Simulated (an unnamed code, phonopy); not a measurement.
# NaF (Villiaumite, Fm-3m): thermal expansion from first principles, part 2 of 3

How much does NaF (Villiaumite) expand with temperature?

What experiment has found for this phase:
- volume expansion coefficient 95.1 1e-6/K and heat capacity C_P per formula unit 46.9 J/mol/K near room temperature (given in “High-Throughput Prediction of Finite-Temperature Properties using the Quasi-Harmonic Approximation”, 2016, arXiv:1603.06924)
- volume expansion coefficient 102.6 1e-6/K near room temperature (given in “Descriptors for thermal expansion in solids”, 2017, arXiv:1701.03966)

unnamed code; DFT PBEsol, scalar-relativistic, plane waves, PAW.

So far. Step 5 (Relaxing at another setting): The residual pressure is -0.0065 GPa, small enough for phonons. Step 6 (The quasi-harmonic study, cutoff 550 eV, k-mesh 8×8×8): At 298 K the volume expansion is 122 × 10⁻⁶/K and B_T is 40.0 GPa.

**7. Free-energy fit**

This step: DFT PBEsol, scalar-relativistic, plane waves, PAW (phonopy 4.10.0).

This step gave:

- volume expansion coefficient at 300 K: 121.8 1e-6/K
- isothermal bulk modulus at 300 K: 39.96 GPa
- C_P at 300 K: 24.35 J/mol-atom/K
- Grüneisen parameter at 300 K: 1.649

Table of energy (each curve on its own zero) by volume; values in meV/atom:

```
volume (Å³/atom)  static  F at 0 K  F at 300 K  F at 800 K
          12.402       0      3.96        8.97        22.4
          12.588    0.43      3.42        7.39        17.9
          12.759     1.5      3.64        6.63        14.4
          13.127    5.82      6.16        6.98        8.84
          13.505    12.7      11.3        9.76        5.38
          13.895    22.1      18.9        14.8        3.73
          14.295    33.6      28.8        21.7        3.55
```

Phonopy-qha, vinet fit of F(V) at each temperature. Qha vinet, by row:

```
T (K)  fitted volume (Å³/atom)  alpha_V (1e-6/K)  B_T (GPa)  C_P (J/mol-atom/K)  Grueneisen
  100                    12.64             53.58      45.31               12.06       1.483
  150                    12.69             82.76      44.19                18.1       1.565
  200                    12.75             100.4      42.89               21.27       1.606
  250                    12.81             112.3      41.47               23.12        1.63
  300                    12.89             121.8      39.96               24.35       1.649
  350                    12.97             130.6      38.36               25.29       1.668
  400                    13.06             139.5      36.66                26.1       1.689
  450                    13.15             149.2      34.87               26.86       1.712
  500                    13.26             160.2      32.97               27.64       1.739
  550                    13.37               173      30.97                28.5       1.769
  600                    13.49             188.5      28.85               29.48       1.804
  650                    13.62             207.6       26.6               30.66       1.844
  700                    13.77             231.9      24.23               32.14       1.892
  750                    13.94             263.8      21.71                34.1       1.948
```

Volume expansion coefficient against temperature; values in 1e-6/K:

```
temperature (K)  phonopy-qha, Vinet  unnamed's own study
            100                53.6                56.5
            150                82.8                84.9
            200                 100                 102
            250                 112                 113
            300                 122                 122
            350                 131                 131
            400                 140                 139
            450                 149                 148
            500                 160                 159
            550                 173                 171
            600                 188                 186
            650                 208                 205
            700                 232                 231
            750                 264                 269
```

The fit gives a volume expansion of 122 × 10⁻⁶/K at 300 K, against 122 at 298 K from the study itself, whose static fit uses more cells.

**8. Phonons on strained cells, cutoff 487.2 eV, k-mesh 12×12×12**

This step: DFT PBEsol, scalar-relativistic, plane waves, PAW (unnamed code).

File input.yaml:

```yaml
crystal:
  lattice:
    - [0.0, 2.3145907609, 2.3145907609]
    - [2.3145907609, 0.0, 2.3145907609]
    - [2.3145907609, 2.3145907609, 0.0]
  atoms:
    - { symbol: Na, position: [0.0, 0.0, 0.0] }
    - { symbol: F, position: [0.5, 0.5, 0.5] }
kpoints:
  mp_grid: { grid: [12, 12, 12] }
hamiltonian:
  xc: pbesol
scf:
  occupations: { method: fixed }
output:
  eigenvalues: true
phonons:
  method: dfpt
  qmesh: [4, 4, 4]
  temperatures: { t_max: 800.0, t_step: 50 }
  thermal_expansion: {}
```

Started as:

```bash
$ dft run input.yaml --threads 4 --pin off --max-ram 8192MiB --backend cpu --events-out ev --progress --plain --runs-dir out
```

The job ended after 26 min (4 threads of Arm Neoverse N1, shared host; peak memory 1.6 GiB).

Numbers from this step:

```
pressure                                         : -0.002489 GPa
volume expansion coefficient at 298 K            : 121.8 1e-6/K
isothermal bulk modulus at 298 K                 : 40.01 GPa
Grüneisen parameter at 298 K                     : 1.652
principal linear expansion coefficients at 298 K : 40.59, 40.59, 40.59 1e-6/K
```

Strained cells of the study; zero-point energy where phonons were solved; the pressures are stresses at a fixed cutoff and can carry an offset from the finite basis. Expansion cells, by row:

```
cell  |a| (Å)  |b| (Å)  |c| (Å)  V (Å³/atom)  E - E_lowest (meV/atom)  pressure, compression positive (GPa)  gap (eV)  zero-point energy (meV/atom)
   1    3.273    3.273    3.273         12.4                        0                                -0.012     6.197                             -
   2      3.3      3.3      3.3         12.7                    1.055                                -1.108     6.074                             -
   3    3.247    3.247    3.247        12.11                    1.089                                 1.212     6.324                             -
   4    3.274    3.274    3.274         12.4                        0                                -0.021     6.196                         40.57
   5     3.29     3.29     3.29        12.59                    0.429                                -0.721     6.119                          39.6
   6    3.305    3.305    3.305        12.76                      1.5                                -1.308     6.051                         38.75
   7    3.336    3.336    3.336        13.13                    5.803                                -2.432     5.911                         36.96
   8    3.368    3.368    3.368         13.5                    12.71                                -3.409     5.776                         35.21
   9      3.4      3.4      3.4        13.89                    22.01                                -4.254     5.646                         33.48
  10    3.432    3.432    3.432        14.29                    33.55                                -4.981      5.52                         31.77
  11    3.241    3.241    3.241        12.04                    1.697                                 1.531     6.355                             -
  12    3.257    3.257    3.257        12.22                    0.411                                 0.729     6.275                             -
  13     3.46     3.46     3.46        14.64                    44.87                                -5.509     5.418                             -
```

Quasi-harmonic; a, b, c are the run's own cell vectors. Expansion, by row:

```
T (K)  a (Å)  b (Å)  c (Å)  alpha (deg)  beta (deg)  gamma (deg)  cell volume (Å³/cell)  alpha_a (1e-6/K)  alpha_b (1e-6/K)  alpha_c (1e-6/K)  alpha_V (1e-6/K)  C_P (J/mol-atom/K)  C_V (J/mol-atom/K)  S (J/mol-atom/K)  B_T (GPa)  B_S (GPa)  Grueneisen  extrapolation  fit error (1e-6/K)
    0  3.292  3.292  3.292           60          60           60                  25.24                 0                 0                 0                 0                   0                   0                 0      46.11      46.11           -              0                   0
   50  3.293  3.293  3.293           60          60           60                  25.24              4.37              4.37              4.37             13.11               3.369               3.366             1.096      46.03      46.07       1.362              0                0.03
  100  3.294  3.294  3.294           60          60           60                  25.28              18.8              18.8              18.8             56.41               12.57               12.46             6.356      45.29      45.69       1.561              0                0.08
  150  3.298  3.298  3.298           60          60           60                  25.37             28.26             28.26             28.26             84.77               18.21               17.85             12.64      44.13      45.03       1.602              0                0.12
  200  3.304  3.304  3.304           60          60           60                  25.49             33.82             33.82             33.82             101.5               21.25               20.57             18.34      42.82      44.23       1.621              0                0.12
  250  3.309  3.309  3.309           60          60           60                  25.63             37.63             37.63             37.63             112.9               23.06               22.05             23.29      41.42      43.34       1.637              0                0.07
298.1  3.316  3.316  3.316           60          60           60                  25.78             40.59             40.59             40.59             121.8               24.26               22.89             27.46      40.01      42.41       1.652              0                0.16
  300  3.316  3.316  3.316           60          60           60                  25.78              40.7              40.7              40.7             122.1                24.3               22.91             27.61      39.96      42.37       1.653              0                0.16
  350  3.323  3.323  3.323           60          60           60                  25.95              43.5              43.5              43.5             130.5               25.24               23.45             31.43      38.42      41.35        1.67              0                0.35
  400   3.33   3.33   3.33           60          60           60                  26.12             46.32             46.32             46.32               139               26.05               23.81             34.85       36.8      40.25       1.689              0                0.51
  450  3.338  3.338  3.338           60          60           60                  26.31             49.35             49.35             49.35             148.1                26.8               24.06             37.96      35.08      39.08        1.71              0                0.54
  500  3.347  3.347  3.347           60          60           60                  26.51             52.76             52.76             52.76             158.3               27.57               24.24             40.83      33.26      37.82       1.733              0                0.33
  550  3.356  3.356  3.356           60          60           60                  26.73             56.79             56.79             56.79             170.4                28.4               24.38             43.49      31.29      36.45        1.76              0                0.32
  600  3.366  3.366  3.366           60          60           60                  26.97             61.72             61.72             61.72             185.2               29.35               24.48                46      29.16      34.96       1.791              0                1.24
  650  3.377  3.377  3.377           60          60           60                  27.23             68.07             68.07             68.07             204.2               30.52               24.56              48.4       26.8       33.3       1.827              0                2.35
  700  3.389  3.389  3.389           60          60           60                  27.53             76.72             76.72             76.72             230.2               32.05               24.62             50.71      24.16      31.44       1.871              0                2.77
  750  3.403  3.403  3.403           60          60           60                  27.87             89.51             89.51             89.51             268.5               34.25               24.68             52.99       21.1      29.29       1.927              0                0.78
  800   3.42   3.42   3.42           60          60           60                  28.29             111.2             111.2             111.2             333.6               37.92               24.72             55.31      17.41      26.72       2.002              0               23.61
```

The expansion coefficient by temperature; values in 1e-6/K:

```
temperature (K)  volume  principal 1
              0       0            0
             50    13.1         4.37
            100    56.4         18.8
            150    84.8         28.3
            200     101         33.8
            250     113         37.6
            298     122         40.6
            300     122         40.7
            350     131         43.5
            400     139         46.3
            450     148         49.4
            500     158         52.8
            550     170         56.8
            600     185         61.7
            650     204         68.1
            700     230         76.7
            750     269         89.5
            800     334          111
```

Changing the k-mesh (8×8×8 → 12×12×12) and the cutoff (550 → 487.2 eV) takes the volume expansion at 298 K from 122 to 122 × 10⁻⁶/K and B_T from 40.0 to 40.0 GPa.

**9. Free-energy fit**

This step: DFT PBEsol, scalar-relativistic, plane waves, PAW (phonopy 4.10.0).

Numbers from this step:

| Quantity | Value |
| --- | --- |
| volume expansion coefficient at 300 K | 121.7 1e-6/K |
| isothermal bulk modulus at 300 K | 39.97 GPa |
| Grüneisen parameter at 300 K | 1.648 |

Energy (each curve on its own zero) against volume; values in meV/atom:

```
volume (Å³/atom)  static  F at 0 K  F at 300 K  F at 800 K
          12.402       0      3.95        8.94        22.4
          12.589    0.43      3.42        7.37        17.8
          12.759     1.5      3.63        6.61        14.4
          13.127     5.8      6.15        6.96        8.81
          13.505    12.7      11.3        9.74        5.36
          13.893    22.0      18.9        14.7        3.72
          14.293    33.5      28.7        21.7        3.54
```

Phonopy-qha, vinet fit of F(V) at each temperature. Qha vinet, by row:

```
T (K)  fitted volume (Å³/atom)  alpha_V (1e-6/K)  B_T (GPa)  C_P (J/mol-atom/K)  Grueneisen
  100                    12.64             53.55      45.31               12.07       1.482
  150                    12.69             82.69      44.19                18.1       1.564
  200                    12.75             100.3      42.89               21.27       1.605
  250                    12.82             112.2      41.48               23.12       1.629
  300                    12.89             121.7      39.97               24.35       1.648
  350                    12.97             130.4      38.37               25.29       1.667
  400                    13.06             139.3      36.68               26.09       1.688
  450                    13.15               149      34.89               26.86       1.711
  500                    13.26             159.9      32.99               27.63       1.737
  550                    13.37             172.7      30.99               28.48       1.767
  600                    13.49             188.1      28.87               29.46       1.802
  650                    13.62             207.1      26.63               30.64       1.842
  700                    13.77             231.3      24.26               32.12        1.89
  750                    13.94             263.1      21.74               34.06       1.946
```

The volume expansion coefficient by temperature; values in 1e-6/K:

```
temperature (K)  phonopy-qha, Vinet  unnamed's own study
            100                53.5                56.4
            150                82.7                84.8
            200                 100                 101
            250                 112                 113
            300                 122                 122
            350                 130                 131
            400                 139                 139
            450                 149                 148
            500                 160                 158
            550                 173                 170
            600                 188                 185
            650                 207                 204
            700                 231                 230
            750                 263                 269
```

The fit gives a volume expansion of 122 × 10⁻⁶/K at 300 K, against 122 at 298 K from the study itself, whose static fit uses more cells.

**10. Phonons on strained cells, cutoff 487.2 eV, k-mesh 12×12×12 (run 2)**

The study relaxes the crystal at several strains, solves the phonons on some of them and minimises the free energy at each temperature (static energy, vibrations, the electrons in a metal, and PV under a set pressure); the q-mesh sets how far the force constants reach.

This step: DFT PBEsol, scalar-relativistic, plane waves, PAW (unnamed code).

Edit input.yaml of step 8 so:

```diff
@@ -18,3 +18,3 @@
   method: dfpt
-  qmesh: [4, 4, 4]
+  qmesh: [6, 6, 6]
   temperatures: { t_max: 800.0, t_step: 50 }
```

Run time: 84 min. Hardware: 4 threads; peak memory 1.6 GiB; 5.4 h of CPU time.

Strained cells of the study; zero-point energy where phonons were solved; the pressures are stresses at a fixed cutoff and can carry an offset from the finite basis. Expansion cells, by row:

```
cell  |a| (Å)  |b| (Å)  |c| (Å)  V (Å³/atom)  E - E_lowest (meV/atom)  pressure, compression positive (GPa)  gap (eV)  zero-point energy (meV/atom)
   1    3.273    3.273    3.273         12.4                        0                                -0.012     6.197                             -
   2      3.3      3.3      3.3         12.7                    1.055                                -1.108     6.074                             -
   3    3.247    3.247    3.247        12.11                    1.089                                 1.212     6.324                             -
   4    3.274    3.274    3.274         12.4                        0                                -0.021     6.196                         40.57
   5     3.29     3.29     3.29        12.59                    0.429                                -0.721     6.119                          39.6
   6    3.305    3.305    3.305        12.76                      1.5                                -1.308     6.051                         38.75
   7    3.336    3.336    3.336        13.13                    5.804                                -2.432     5.911                         36.96
   8    3.368    3.368    3.368         13.5                    12.71                                 -3.41     5.776                         35.21
   9      3.4      3.4      3.4        13.89                    22.02                                -4.255     5.646                         33.48
  10    3.432    3.432    3.432        14.29                    33.55                                -4.981      5.52                         31.77
  11    3.241    3.241    3.241        12.04                    1.697                                 1.531     6.355                             -
  12    3.257    3.257    3.257        12.22                    0.411                                 0.729     6.275                             -
  13     3.46     3.46     3.46        14.64                    44.87                                -5.509     5.418                             -
```

Changing the q-mesh (4×4×4 → 6×6×6) takes the volume expansion at 298 K from 122 to 122 × 10⁻⁶/K and B_T from 40.0 to 40.0 GPa.

(Continued in part 3 of 3.)

[Logs are printed without paths, hosts, clocks, repeated set-up lines and the standing remarks that a program may print on its own settings, such as how far it seeks lower states.]

[Hosts, paths, dates, database ids (printed as entryN), source tags and the programs' standing remarks are cut or masked in the printed files.]

[A step with changed settings may run another functional than the one named; its input shows which.]

[Pressures of single members of a volume series are the stress at the run's cutoff; with an incomplete basis they can lie off −dE/dV of the same runs, and they are not shown converged.]
